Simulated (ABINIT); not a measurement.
# A GW chain in ABINIT: Li2O (Fm-3m), part 2 of 3

How does a plane-wave GW calculation on Li2O (Fm-3m) run from the first input to the gap?

ABINIT 10.8.3; LDA and many-body steps on it, plane waves. Known limits of the many-body steps: not at the basis limit; coarse k mesh.

So far. Step 2 (Ground state): The gap is indirect, with the least direct gap 0.47 eV higher.

### 3. Bands along the symmetry lines

Level of this step: DFT, LDA, plane waves, norm-conserving pseudopotentials (ABINIT).

The cheap functional maps the bands first; the places of the edges decide which points the dearer methods must see.

Input file run.abi:

```
acell 3*1.0 Angstrom
rprim 
  -0.000000000000 2.305000000000 2.305000000000
  2.305000000000 0.000000000000 2.305000000000
  2.305000000000 2.305000000000 -0.000000000000
ntypat 2
znucl 3 8
natom 3
typat 1 1 2
xred 
  0.250000000000 0.250000000000 0.250000000000
  0.750000000000 0.750000000000 0.750000000000
  0.000000000000 0.000000000000 0.000000000000
pp_dirpath "pseudos"
pseudos "Li.upf, O.upf"
ecut 36
iscf -2
irdden 1
kptopt 0
nkpt 50
kpt 
  0.00000000 0.00000000 0.00000000
  0.06250000 0.00000000 0.06250000
  0.12500000 0.00000000 0.12500000
  0.18750000 0.00000000 0.18750000
  0.25000000 0.00000000 0.25000000
  0.31250000 0.00000000 0.31250000
  0.37500000 0.00000000 0.37500000
  0.43750000 0.00000000 0.43750000
  0.50000000 0.00000000 0.50000000
  0.51562500 0.03125000 0.51562500
  0.53125000 0.06250000 0.53125000
  0.54687500 0.09375000 0.54687500
  0.56250000 0.12500000 0.56250000
  0.57812500 0.15625000 0.57812500
  0.59375000 0.18750000 0.59375000
  0.60937500 0.21875000 0.60937500
  0.62500000 0.25000000 0.62500000
  0.37500000 0.37500000 0.75000000
  0.32812500 0.32812500 0.65625000
  0.28125000 0.28125000 0.56250000
  0.23437500 0.23437500 0.46875000
  0.18750000 0.18750000 0.37500000
  0.14062500 0.14062500 0.28125000
  0.09375000 0.09375000 0.18750000
  0.04687500 0.04687500 0.09375000
  0.00000000 0.00000000 0.00000000
  0.06250000 0.06250000 0.06250000
  0.12500000 0.12500000 0.12500000
  0.18750000 0.18750000 0.18750000
  0.25000000 0.25000000 0.25000000
  0.31250000 0.31250000 0.31250000
  0.37500000 0.37500000 0.37500000
  0.43750000 0.43750000 0.43750000
  0.50000000 0.50000000 0.50000000
  0.50000000 0.46875000 0.53125000
  0.50000000 0.43750000 0.56250000
  0.50000000 0.40625000 0.59375000
  0.50000000 0.37500000 0.62500000
  0.50000000 0.34375000 0.65625000
  0.50000000 0.31250000 0.68750000
  0.50000000 0.28125000 0.71875000
  0.50000000 0.25000000 0.75000000
  0.50000000 0.21875000 0.71875000
  0.50000000 0.18750000 0.68750000
  0.50000000 0.15625000 0.65625000
  0.50000000 0.12500000 0.62500000
  0.50000000 0.09375000 0.59375000
  0.50000000 0.06250000 0.56250000
  0.50000000 0.03125000 0.53125000
  0.50000000 0.00000000 0.50000000
istwfk *1
nband 13
nbdbuf 2
tolwfr 1e-08
nstep 40
prtwf 0
prtvol 0
indata_prefix "in"
outdata_prefix "out"
tmpdata_prefix "tmp"
```

Command:

```console
$ OMP_NUM_THREADS=1 mpirun -n 4 abinit run.abi > log
```

Numbers of over 12 decimals in the logs are rounded to 6 here.

The program printed:

```text
.Version 10.8.3 of ABINIT. v10.8.2 released Aug 2026.

 Symmetries : space group Fm -3 m (#225); Bravais cF (face-center cubic)
[... echo of the input left out ...]
== DATASET  1 ==================================================================
-   mpi_nproc: 4, omp_nthreads: 1 (-1 if OMP is not activated)

--- !DatasetInfo
iteration_state: {dtset: 1, }
dimensions: {natom: 3, nkpt: 50, mband: 13, nsppol: 1, nspinor: 1, nspden: 1, mpw: 1727, }
cutoff_energies: {ecut:  36.0, pawecutdg:  -1.0, }
electrons: {nelect:   1.20000000E+01, charge:   0.00000000E+00, occopt:   1.00000000E+00, tsmear:   1.00000000E-02, }

 Real(R)+Recip(G) space primitive vectors, cartesian coordinates (Bohr,Bohr^-1):
 R(1)=  0.0000000  4.3558187  4.3558187  G(1)= -0.1147890  0.1147890  0.1147890
 R(2)=  4.3558187  0.0000000  4.3558187  G(2)=  0.1147890 -0.1147890  0.1147890
 R(3)=  4.3558187  4.3558187  0.0000000  G(3)=  0.1147890  0.1147890 -0.1147890
 Unit cell volume ucvol=  1.6528726E+02 bohr^3
 Angles (23,13,12)=  6.00000000E+01  6.00000000E+01  6.00000000E+01 degrees

 getcut: wavevector=  0.0000  0.0000  0.0000  ngfft=  36  36  36
         ecut(hartree)=     36.000   => boxcut(ratio)=   2.16372

--- Pseudopotential description ------------------------------------------------
- Li Generated using ONCVPSP code by D. R. Hamann
-  3.00000   3.00000  180309                  znucl, zion, pspdat
12 -1012 1 -1 1944                            pspcod,pspxc,lmax,lloc,mmax
     nproj     2     2     0
  pspatm : epsatm=    2.61415252
         --- l  ekb(1:nproj) -->
             0   -4.854561   -1.448487
             1   -2.179236   -0.444438
 pspatm: atomic psp has been read  and splines computed

- O Generated using ONCVPSP code by D. R. Hamann
-  8.00000   6.00000  201201                  znucl, zion, pspdat
12 -1012 2 -1 926                             pspcod,pspxc,lmax,lloc,mmax
     nproj     2     2     1
  pspatm : epsatm=    6.27558587
         --- l  ekb(1:nproj) -->
             0    6.026028    0.816167
[...]
2   -1.033686
 pspatm: atomic psp has been read  and splines computed

--------------------------------------------------------------------------------

================================================================================
 prteigrs : about to open file out_EIG
 Non-SCF case, kpt    1 (  0.00000  0.00000  0.00000), residuals and eigenvalues=
  1.59E-09  6.11E-09  3.50E-09  1.27E-09  3.05E-09  6.98E-09  4.40E-09  5.55E-10
  1.19E-09  5.06E-09  2.50E-09  9.00E-09  2.28E-09
 -1.5168E+00 -1.5030E+00 -5.3255E-01  2.1147E-02  2.1147E-02  2.1147E-02
  2.1616E-01  4.4960E-01  4.4960E-01  4.4960E-01  7.1287E-01  7.1287E-01
  7.1287E-01
 Non-SCF case, kpt    2 (  0.06250  0.00000  0.06250), residuals and eigenvalues=
  1.40E-09  5.60E-09  3.92E-09  1.45E-09  1.50E-09  9.97E-09  4.67E-10  8.07E-10
  8.69E-09  2.63E-09  9.74E-09  3.84E-09  5.81E-08
[...]
5.71E-09  6.55E-10  1.86E-09  5.66E-09  5.36E-08
[...]
7.5010E-01
[...]
Non-SCF case, kpt   49 (  0.50000  0.03125  0.53125), residuals and eigenvalues=
[...]
8.6572E-01
 Non-SCF case, kpt   50 (  0.50000  0.00000  0.50000), residuals and eigenvalues=
[...]
-1.5114E+00 -1.5069E+00 -5.2318E-01 -3.7414E-02 -3.1476E-02 -3.1476E-02
  1.9903E-01  5.1050E-01  5.1050E-01  5.5866E-01  5.9773E-01  7.5309E-01
  8.7409E-01

--- !ResultsGS
iteration_state: {dtset: 1, }
comment   : Summary of ground state results
lattice_vectors:
- [ -0.0000000,   4.3558187,   4.3558187, ]
- [  4.3558187,   0.0000000,   4.3558187, ]
- [  4.3558187,   4.3558187,  -0.0000000, ]
lattice_lengths: [   6.16006,    6.16006,    6.16006, ]
lattice_angles: [ 60.000,  60.000,  60.000, ] # degrees, (23, 13, 12)
lattice_volume:   1.6528726E+02
convergence: {deltae:  0.000E+00, res2:  0.000E+00, residm:  9.969E-09, diffor:  0.000E+00, }
etotal    :  -3.08752226E+01
entropy   :   0.00000000E+00
fermie    :   2.11466889E-02
cartesian_stress_tensor: null
pressure_GPa: null
xred      :
- [  2.5000E-01,   2.5000E-01,   2.5000E-01, Li]
- [  7.5000E-01,   7.5000E-01,   7.5000E-01, Li]
- [  0.0000E+00,   0.0000E+00,   0.0000E+00,  O]
cartesian_forces: null
force_length_stats: {min: null, max: null, mean: null, }

 Integrated electronic density in atomic spheres:
 ------------------------------------------------
 Atom  Sphere_radius  Integrated_density
[...]
================================================================================

 ----iterations are completed or convergence reached----

 Mean square residual over all n,k,spin=   32.514E-10; max=  99.688E-10
 reduced coordinates (array xred) for    3 atoms
[...]
0.750000000000      0.750000000000      0.750000000000
       0.000000000000      0.000000000000      0.000000000000

 cartesian coordinates (angstrom) at end:
    1      1.152500     1.152500     1.152500
    2      3.457500     3.457500     3.457500
    3      0.000000     0.000000     0.000000
 length scales=  1.889726125908  1.889726125908  1.889726125908 bohr
              =  1.000000000000  1.000000000000  1.000000000000 angstroms
 prteigrs : about to open file out_EIG
 Eigenvalues (hartree) for nkpt=  50  k points:
 kpt#   1, nband= 13, wtk=  1.00000, kpt=  0.0000  0.0000  0.0000 (reduced coord)
[...]
kpt#   2, nband= 13, wtk=  1.00000, kpt=  0.0625  0.0000  0.0625 (reduced coord)
[...]
kpt#   3, nband= 13, wtk=  1.00000, kpt=  0.1250  0.0000  0.1250 (reduced coord)
[...]
kpt#  49, nband= 13, wtk=  1.00000, kpt=  0.5000  0.0313  0.5313 (reduced coord)
  -1.51131   -1.50691   -0.52316   -0.03734   -0.03220   -0.03152    0.20138    0.50651
   0.51098    0.55819    0.59903    0.75668    0.86572
 kpt#  50, nband= 13, wtk=  1.00000, kpt=  0.5000  0.0000  0.5000 (reduced coord)
  -1.51135   -1.50687   -0.52318   -0.03741   -0.03148   -0.03148    0.19903    0.51050
   0.51050    0.55866    0.59773    0.75309    0.87409

== END DATASET(S) ==============================================================
================================================================================

 -outvars: echo values of variables after computation  --------
            nband          13
             nkpt          50
          spgroup         225
 [... the other variables as echoed above ...]

 Calculation completed.
```

Wall time 7.1 s (4 MPI ranks of Arm Neoverse N1, shared host); peak memory 0.25 GiB; 28 s of CPU time.

This step gave:

```
gap                        : 4.840 eV
k of the valence top       : 0, 0, 0
k of the conduction bottom : 0.5, 0, 0.5
least direct gap           : 5.306 eV
```

The gap is 4.840 eV, as in the run before at this level.

The electronic bands at the labelled points (eV, zero at the top of the highest filled band; v1 is the highest filled band, c1 the lowest empty one):

| point | v4 | v3 | v2 | v1 | c1 | c2 | c3 | c4 |
| --- | --- | --- | --- | --- | --- | --- | --- | --- |
| Γ | -15.07 | 0.00 | 0.00 | 0.00 | 5.31 | 11.66 | 11.66 | 11.66 |
| halfway | -14.94 | -1.06 | -0.77 | -0.77 | 6.04 | 12.32 | 12.32 | 13.36 |
| X | -14.81 | -1.59 | -1.43 | -1.43 | 4.84 | 13.32 | 13.32 | 14.63 |
| halfway | -14.81 | -1.66 | -1.58 | -1.35 | 5.32 | 12.70 | 13.24 | 14.52 |
| U | -14.80 | -2.07 | -1.52 | -1.13 | 6.43 | 11.46 | 13.09 | 14.21 |
| jump to K | -14.80 | -2.07 | -1.52 | -1.13 | 6.43 | 11.46 | 13.09 | 14.21 |
| halfway | -14.93 | -1.74 | -0.81 | -0.24 | 7.04 | 10.93 | 12.53 | 13.59 |
| Γ | -15.07 | 0.00 | 0.00 | 0.00 | 5.31 | 11.66 | 11.66 | 11.66 |
| halfway | -14.97 | -1.57 | -0.25 | -0.25 | 6.67 | 11.54 | 12.16 | 12.16 |
| L | -14.85 | -2.81 | -0.46 | -0.46 | 9.12 | 9.76 | 11.84 | 11.84 |
| halfway | -14.82 | -2.50 | -1.02 | -0.84 | 7.84 | 10.14 | 12.87 | 13.26 |
| W | -14.80 | -1.89 | -1.51 | -1.51 | 7.07 | 10.25 | 13.97 | 13.97 |
| halfway | -14.80 | -1.67 | -1.57 | -1.45 | 5.75 | 11.92 | 13.51 | 14.43 |
| X | -14.81 | -1.59 | -1.43 | -1.43 | 4.84 | 13.32 | 13.32 | 14.63 |

The electronic bands as a text plot (rows in eV, shown from -8.0 to 10.8 only):

```
   10.4 |                  +++++               ++     +++++++
    9.7 |                                        +++++
    8.9 |                                       +++++
    8.1 |                   ++                 +     ++
    7.3 |                  +  +++            ++        +++++
    6.5 |                 +      ++        ++               +
    5.7 | ++++++++      ++         +++  +++                  ++
    5.0 |+        ++++++              ++                       ++
    4.2 |
    3.4 |
    2.6 |
    1.8 |
    1.0 |
    0.2 |**                      **********
   -0.5 |  *****           ***********   **************
   -1.3 |     ****************** **        **         ***********
   -2.1 |               *********            ***      *******
   -2.9 |                                       ******
   -3.7 |
   -4.5 |
   -5.3 |
   -6.0 |
   -6.8 |
   -7.6 |
         Γ           X  U|K            Γ         L        W     X
```

### 4. Empty states on the mesh, 4×4×4 mesh, 28 bands

The sums over transitions need many empty states on a uniform mesh; this step solves for them.

Input file run.abi:

```
acell 3*1.0 Angstrom
rprim 
  -0.000000000000 2.305000000000 2.305000000000
  2.305000000000 0.000000000000 2.305000000000
  2.305000000000 2.305000000000 -0.000000000000
ntypat 2
znucl 3 8
natom 3
typat 1 1 2
xred 
  0.250000000000 0.250000000000 0.250000000000
  0.750000000000 0.750000000000 0.750000000000
  0.000000000000 0.000000000000 0.000000000000
pp_dirpath "pseudos"
pseudos "Li.upf, O.upf"
ecut 36
ngkpt 4 4 4
nshiftk 1
shiftk 0 0 0
kptopt 1
chksymbreak 0
iscf -2
irdden 1
istwfk *1
nband 28
nbdbuf 4
tolwfr 1e-09
nstep 60
prtvol 0
indata_prefix "in"
outdata_prefix "out"
tmpdata_prefix "tmp"
```

The program printed:

```text
.Version 10.8.3 of ABINIT. v10.8.2 released Aug 2026.

 Symmetries : space group Fm -3 m (#225); Bravais cF (face-center cubic)
[... echo of the input left out ...]
== DATASET  1 ==================================================================
-   mpi_nproc: 4, omp_nthreads: 1 (-1 if OMP is not activated)

--- !DatasetInfo
iteration_state: {dtset: 1, }
dimensions: {natom: 3, nkpt: 8, mband: 28, nsppol: 1, nspinor: 1, nspden: 1, mpw: 1724, }
cutoff_energies: {ecut:  36.0, pawecutdg:  -1.0, }
electrons: {nelect:   1.20000000E+01, charge:   0.00000000E+00, occopt:   1.00000000E+00, tsmear:   1.00000000E-02, }

 Real(R)+Recip(G) space primitive vectors, cartesian coordinates (Bohr,Bohr^-1):
 R(1)=  0.0000000  4.3558187  4.3558187  G(1)= -0.1147890  0.1147890  0.1147890
 R(2)=  4.3558187  0.0000000  4.3558187  G(2)=  0.1147890 -0.1147890  0.1147890
 R(3)=  4.3558187  4.3558187  0.0000000  G(3)=  0.1147890  0.1147890 -0.1147890
 Unit cell volume ucvol=  1.6528726E+02 bohr^3
 Angles (23,13,12)=  6.00000000E+01  6.00000000E+01  6.00000000E+01 degrees

 getcut: wavevector=  0.0000  0.0000  0.0000  ngfft=  36  36  36
         ecut(hartree)=     36.000   => boxcut(ratio)=   2.16372

--- Pseudopotential description ------------------------------------------------
- Li Generated using ONCVPSP code by D. R. Hamann
-  3.00000   3.00000  180309                  znucl, zion, pspdat
12 -1012 1 -1 1944                            pspcod,pspxc,lmax,lloc,mmax
     nproj     2     2     0
  pspatm : epsatm=    2.61415252
         --- l  ekb(1:nproj) -->
             0   -4.854561   -1.448487
             1   -2.179236   -0.444438
 pspatm: atomic psp has been read  and splines computed

- O Generated using ONCVPSP code by D. R. Hamann
-  8.00000   6.00000  201201                  znucl, zion, pspdat
12 -1012 2 -1 926                             pspcod,pspxc,lmax,lloc,mmax
     nproj     2     2     1
  pspatm : epsatm=    6.27558587
         --- l  ekb(1:nproj) -->
             0    6.026028    0.816167
[...]
2   -1.033686
 pspatm: atomic psp has been read  and splines computed

--------------------------------------------------------------------------------

================================================================================
 prteigrs : about to open file out_EIG
 Non-SCF case, kpt    1 (  0.00000  0.00000  0.00000), residuals and eigenvalues=
  8.96E-11  7.88E-10  3.53E-11  5.61E-11  3.06E-10  6.39E-10  4.29E-11  5.89E-11
  9.83E-11  1.99E-10  5.41E-11  1.99E-10  4.87E-10  3.47E-10  7.61E-10  1.68E-10
  2.79E-10  8.02E-10  2.92E-10  2.64E-10  2.09E-10  2.37E-10  7.16E-10  8.62E-10
  8.89E-10  4.39E-09  5.54E-08  3.21E-08
 -1.5168E+00 -1.5030E+00 -5.3255E-01  2.1147E-02  2.1147E-02  2.1147E-02
  2.1616E-01  4.4960E-01  4.4960E-01  4.4960E-01  7.1287E-01  7.1287E-01
  7.1287E-01  8.0282E-01  8.0282E-01  1.0361E+00  1.0361E+00  1.0361E+00
  1.0451E+00  1.2050E+00  1.7284E+00  1.7284E+00  1.7284E+00  1.8095E+00
  1.8095E+00  1.8613E+00  1.8613E+00  1.8613E+00
 prteigrs : prtvol=0 or 1, do not print more k-points.

--- !ResultsGS
iteration_state: {dtset: 1, }
comment   : Summary of ground state results
lattice_vectors:
- [ -0.0000000,   4.3558187,   4.3558187, ]
- [  4.3558187,   0.0000000,   4.3558187, ]
- [  4.3558187,   4.3558187,  -0.0000000, ]
lattice_lengths: [   6.16006,    6.16006,    6.16006, ]
lattice_angles: [ 60.000,  60.000,  60.000, ] # degrees, (23, 13, 12)
lattice_volume:   1.6528726E+02
convergence: {deltae:  0.000E+00, res2:  0.000E+00, residm:  9.601E-10, diffor:  0.000E+00, }
etotal    :  -3.08752226E+01
entropy   :   0.00000000E+00
fermie    :   2.11466889E-02
cartesian_stress_tensor: null
pressure_GPa: null
xred      :
- [  2.5000E-01,   2.5000E-01,   2.5000E-01, Li]
- [  7.5000E-01,   7.5000E-01,   7.5000E-01, Li]
- [  0.0000E+00,   0.0000E+00,   0.0000E+00,  O]
cartesian_forces: null
force_length_stats: {min: null, max: null, mean: null, }

 Integrated electronic density in atomic spheres:
 ------------------------------------------------
 Atom  Sphere_radius  Integrated_density
[...]
================================================================================

 ----iterations are completed or convergence reached----

 Mean square residual over all n,k,spin=   31.792E-11; max=  96.006E-11
 reduced coordinates (array xred) for    3 atoms
[...]
0.750000000000      0.750000000000      0.750000000000
       0.000000000000      0.000000000000      0.000000000000

 cartesian coordinates (angstrom) at end:
    1      1.152500     1.152500     1.152500
    2      3.457500     3.457500     3.457500
    3      0.000000     0.000000     0.000000
 length scales=  1.889726125908  1.889726125908  1.889726125908 bohr
              =  1.000000000000  1.000000000000  1.000000000000 angstroms
 prteigrs : about to open file out_EIG
 Eigenvalues (hartree) for nkpt=   8  k points:
 kpt#   1, nband= 28, wtk=  0.01563, kpt=  0.0000  0.0000  0.0000 (reduced coord)
  -1.51679   -1.50300   -0.53255    0.02115    0.02115    0.02115    0.21616    0.44960
   0.44960    0.44960    0.71287    0.71287    0.71287    0.80282    0.80282    1.03605
   1.03605    1.03605    1.04509    1.20495    1.72840    1.72840    1.72840    1.80955
   1.80955    1.86131    1.86131    1.86131
 prteigrs : prtvol=0 or 1, do not print more k-points.

== END DATASET(S) ==============================================================
================================================================================

 -outvars: echo values of variables after computation  --------
            nband          28
             nkpt           8
          spgroup         225
 [... the other variables as echoed above ...]

 Calculation completed.
```

Run time: 4.5 s. Hardware: 4 MPI ranks; peak memory 0.24 GiB; 18 s of CPU time.

This step gave:

```
gap                                                           : 4.840 eV
k of the valence top                                          : 0, 0, 0
k of the conduction bottom                                    : 0.5, 0.5, 0
least direct gap                                              : 5.306 eV
k points computed                                             : 8
lowest point of the top converged band, above the valence top : 40.42 eV
```

On this mesh the gap is 4.840 eV.

(Continued in part 3 of 3.)

[Paths, hosts, dates, memory and timing lines, banners, echoed tables and standing remarks are left out of the program output.]

[Logs are printed without paths, hosts, clocks, repeated set-up lines and the standing remarks that a program may print on its own settings, such as how far it seeks lower states.]

[Runs of the session that timed out or met a known fault of the program may be left out.]

[Hosts, paths, dates, database ids (printed as entryN), source tags and the programs' standing remarks are cut or masked in the printed files.]

[G0W0 gaps are taken among the corrected bands and points alone; a level outside them can change the order at an edge.]

[Where the unnamed code stands beside ABINIT at settings called matched, ABINIT's density can come from a denser mesh and the files from another edition; pairs whose starting gaps differed by over 0.03 eV were left out, so agreement reads better than it is.]
